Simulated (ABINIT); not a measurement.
# A GW chain in ABINIT: CuCl (Nantokite), part 3 of 3

How does a plane-wave GW calculation on CuCl (Nantokite) run from the first input to the gap?

ABINIT 10.8.3; PBE and many-body steps on it, plane waves. Known limits of the many-body steps: not at the basis limit; d shell near the gap, gap tends to lie low; coarse k mesh.

So far. Step 4 (Empty states on the mesh, 4×4×4 mesh, 97 bands): On this mesh the gap is 0.533 eV. Step 5 (Screening, 4×4×4 mesh, 89 bands, screening to 149.7 eV): Local fields lower ε∞ by 2 %. On a Γ-centred mesh this coarse the value itself is usually too large, while a short band sum pulls it down.

The database entry behind the starting cell differs from later determinations by our own check (0.1 to 0.3 % short, probably kX units), so it need not match the best structure at ambient conditions.

In doubt: a PseudoDojo file used here is known to give poor structures and forces, which bears on pressures, cells, forces and phonons.

## (6) Self-energy, 4×4×4 mesh, 89 bands, screening to 149.7 eV

The self-energy is evaluated for the states that the input lists, and the levels follow from it, in one-shot runs by the linearised quasiparticle equation.

This step: G0W0 on PBE, plane waves, norm-conserving pseudopotentials.

run.abi reads:

```
acell 3*1.0 Angstrom
rprim 
  -0.000000000000 2.702850000000 2.702850000000
  2.702850000000 -0.000000000000 2.702850000000
  2.702850000000 2.702850000000 -0.000000000000
ntypat 2
znucl 29 17
natom 2
typat 1 2
xred 
  0.000000000000 0.000000000000 0.000000000000
  0.250000000000 0.250000000000 0.250000000000
pp_dirpath "pseudos"
pseudos "Cu.upf, Cl.upf"
ecut 42
ngkpt 4 4 4
nshiftk 1
shiftk 0 0 0
kptopt 1
chksymbreak 0
istwfk *1
occopt 1
irdwfk 1
optdriver 4
nband 89
gwcalctyp 0
ecutsigx 42
symsigma 1
nkptgw 1
kptgw 
  0.0000000000 0.0000000000 0.0000000000
bdgw 
  11 17
ecuteps 5.5
irdscr 1
ppmodel 1
indata_prefix "in"
outdata_prefix "out"
tmpdata_prefix "tmp"
```

Started as:

```
$ OMP_NUM_THREADS=1 mpirun -n 8 abinit run.abi > log
```

Numbers of over 12 decimals in the logs are rounded to 6 here.

Log:

```text
.Version 10.8.3 of ABINIT. v10.8.2 released Aug 2026.

 Symmetries : space group F-4 3 m (#216); Bravais cF (face-center cubic)
[... echo of the input left out ...]
== DATASET  1 ==================================================================
-   mpi_nproc: 8, omp_nthreads: 1 (-1 if OMP is not activated)

--- !DatasetInfo
iteration_state: {dtset: 1, }
dimensions: {natom: 2, nkpt: 8, mband: 89, nsppol: 1, nspinor: 1, nspden: 1, mpw: 3490, }
cutoff_energies: {ecut:  42.0, pawecutdg:  -1.0, }
electrons: {nelect:   2.60000000E+01, charge:   0.00000000E+00, occopt:   1.00000000E+00, tsmear:   1.00000000E-02, }

 SIGMA: Calculation of the GW corrections

 Based on a program developped by R.W. Godby, V. Olevano, G. Onida, and L. Reining.
 Incorporated in ABINIT by V. Olevano, G.-M. Rignanese, and M. Torrent.
.Using double precision arithmetic ; gwpc =  8

[... cell and pseudopotentials left out ...]
--------------------------------------------------------------------------------

 ==== K-mesh for the wavefunctions ====
 Number of points in the irreducible wedge :     8
[... list of points left out ...]
 Together with 24 symmetry operations and time-reversal symmetry
 yields    64 points in the full Brillouin Zone.

 ==== Q-mesh for screening function ====
 Number of points in the irreducible wedge :     8
[... list of points left out ...]
 Together with 24 symmetry operations and time-reversal symmetry
 yields    64 points in the full Brillouin Zone.

 vcoul_init : cutoff-mode = AUXILIARY_FUNCTION
 q-points for optical limit:   1
     1)      0.000010    0.000020    0.000030
 setmesh: FFT mesh size selected  =    45x   45x   45
          total number of points  =        91125

 Number of electrons calculated from density =   26.0000; Expected =   26.0000
 average of density, n =  0.097562
 r_s =    1.3475
 omega_plasma =   30.1298 [eV]

 === KS Band Gaps ===
  >>>> For spin  1
   Minimum direct gap =   0.5332 [eV], located at k-point      :   0.0000  0.0000  0.0000
   Fundamental gap    =   0.5332 [eV], Top of valence bands at :   0.0000  0.0000  0.0000
                                       Bottom of conduction at :   0.0000  0.0000  0.0000
 SIGMA fundamental parameters:
 PLASMON POLE MODEL  1
 number of plane-waves for SigmaX                 3479
 number of plane-waves for SigmaC and W            169
 number of plane-waves for wavefunctions          3479
 number of bands                                    89
 number of independent spin polarizations            1
 number of spinorial components                      1
 number of k-points in IBZ                           8
 number of q-points in IBZ                           8
 number of symmetry operations                      24
 number of k-points in BZ                           64
 number of q-points in BZ                           64
 number of frequencies for dSigma/dE                 9
 frequency step for dSigma/dE [eV]                0.25
 number of omega for Sigma on real axis              0
 max omega for Sigma on real axis  [eV]           0.00
 zcut for avoiding poles [eV]                     0.10

 EPSILON^-1 parameters (SCR file):
 dimension of the eps^-1 matrix on file            169
 dimension of the eps^-1 matrix used               169
 number of plane-waves for wavefunctions          3479
 number of bands                                    89
 number of q-points in IBZ                           8
 number of frequencies                               2
 number of real frequencies                          1
 number of imag frequencies                          1

 matrix elements of self-energy operator (all in [eV])

 Perturbative Calculation

--- !SelfEnergy_ee
iteration_state: {dtset: 1, }
kpoint     : [   0.000,    0.000,    0.000, ]
spin       : 1
KS_gap     :    0.533
QP_gap     :    1.102
Delta_QP_KS:    0.569
data: !SigmaeeData |
     Band     E0 <VxcDFT>   SigX SigC(E0)      Z dSigC/dE  Sig(E)    E-E0       E
       11   4.477 -28.892 -35.810   6.394   0.743  -0.347 -29.281  -0.390   4.088
       12   4.477 -28.892 -35.810   6.394   0.743  -0.347 -29.281  -0.390   4.088
       13   4.477 -28.892 -35.810   6.394   0.743  -0.347 -29.281  -0.390   4.088
       14   5.010 -10.297  -5.901  -4.175   0.815  -0.228 -10.117   0.180   5.190
       15  11.118 -11.248  -5.973  -4.541   0.809  -0.236 -10.655   0.593  11.711
       16  11.118 -11.248  -5.973  -4.541   0.809  -0.236 -10.655   0.593  11.711
       17  11.118 -11.248  -5.973  -4.541   0.809  -0.236 -10.655   0.593  11.711

== END DATASET(S) ==============================================================
================================================================================

 -outvars: echo values of variables after computation  --------
           etotal      0.0000000000E+00
            nband          89
             nkpt           8
          spgroup         216
 [... the other variables as echoed above ...]

 Calculation completed.
```

Elapsed: 5.8 s, on 8 MPI ranks of Arm Neoverse N1, shared host; peak memory 0.76 GiB; 45 s of CPU time.

Numbers from this step:

```
G0W0 gap on the points computed              : 1.102 eV
starting gap on the mesh                     : 0.5332 eV
k of the valence top                         : 0, 0, 0
k of the conduction bottom                   : 0, 0, 0
Z at the valence top                         : 0.743
Z at the conduction bottom                   : 0.815
least direct G0W0 gap on the computed points : 1.102 eV
```

The gap on the mesh goes from 0.53 eV to 1.10 eV, a correction of +0.57 eV.

Limits: finite bands, cutoff and mesh; d shell near the gap, gap tends to lie low; coarse k mesh. v1 is the top filled band, c1 the lowest empty one. Levels before and after the correction, in eV, zero at the valence-band top of each column:

|  | conduction bottom | valence top |
| --- | --- | --- |
| Kohn-Sham | 0.53 | 0.00 |
| G0W0 | 1.10 | 0.00 |

|  | level | energy (eV) |
| --- | --- | --- |
| Kohn-Sham | Γ v3-v1 | 0.000 |
| Kohn-Sham | Γ c1 | 0.533 |
| Kohn-Sham | Γ c2-c4 | 6.641 |
| G0W0 | Γ v3-v1 | 0.000 |
| G0W0 | Γ c1 | 1.102 |
| G0W0 | Γ c2-c4 | 7.623 |

## (7) Where the time went

Times are wall times on 8 MPI ranks of Arm Neoverse N1, shared host, good to a factor of about two.

| step | time | share | memory (GiB) |
| --- | --- | --- | --- |
| ground state | 17 s | 14 % | 0.67 |
| bands along the symmetry lines | 20 s | 16 % | 0.54 |
| empty states on the mesh | 55 s | 43 % | 5.6 |
| screening | 28 s | 22 % | 1.3 |
| self-energy | 5.8 s | 5 % | 0.76 |

## (8) What came out

| Property | Result |
| --- | --- |
| PBE gap | 0.53 eV, direct |
| G0W0 gap on the mesh | 1.10 eV |
| GW settings | 4×4×4 mesh, 89 bands, screening to 149.7 eV, Godby-Needs plasmon pole |
| known limits | not at the basis limit; d shell near the gap, gap tends to lie low; coarse k mesh |

**Reading.** G0W0 moves the gap on the mesh from 0.53 eV to 1.10 eV (+0.57 eV), with Z of 0.74 and 0.81 at the edges. Local fields lower the RPA ε∞ on this mesh from 15.41 to 15.02; a Γ-centred mesh this coarse tends to raise both, most where the direct gap is narrow, while a short band sum lowers them. Only 1 of the mesh's irreducible points was corrected, so a valley elsewhere could overtake. The dearest step here is «empty states on the mesh». Bands and cutoff are finite, so the gap is not at the basis limit. The miss can reach some tenths of an eV and take either sign; the mesh is an error of its own. In the G0W0 run levels were corrected at 1 k point alone, so a gap called «on the mesh» is the least over those, and an edge elsewhere would be missed. The 4×4×4 mesh is coarse for this cell, which bears on the long-range parts of exchange and screening. A d shell, filled or nearly so, lies near the gap. One-shot GW converges very slowly in bands there, not always from below, and on a semilocal start the gap tends to come out low; starts rich in exact exchange can overshoot instead.

[Paths, hosts, dates, memory and timing lines, banners, echoed tables and standing remarks are left out of the program output.]

[Logs are printed without paths, hosts, clocks, repeated set-up lines and the standing remarks that a program may print on its own settings, such as how far it seeks lower states.]

[Runs of the session that timed out or met a known fault of the program may be left out.]

[Hosts, paths, dates, database ids (printed as entryN), source tags and the programs' standing remarks are cut or masked in the printed files.]

[G0W0 gaps are taken among the corrected bands and points alone; a level outside them can change the order at an edge.]

[Where the unnamed code stands beside ABINIT at settings called matched, ABINIT's density can come from a denser mesh and the files from another edition; pairs whose starting gaps differed by over 0.03 eV were left out, so agreement reads better than it is.]
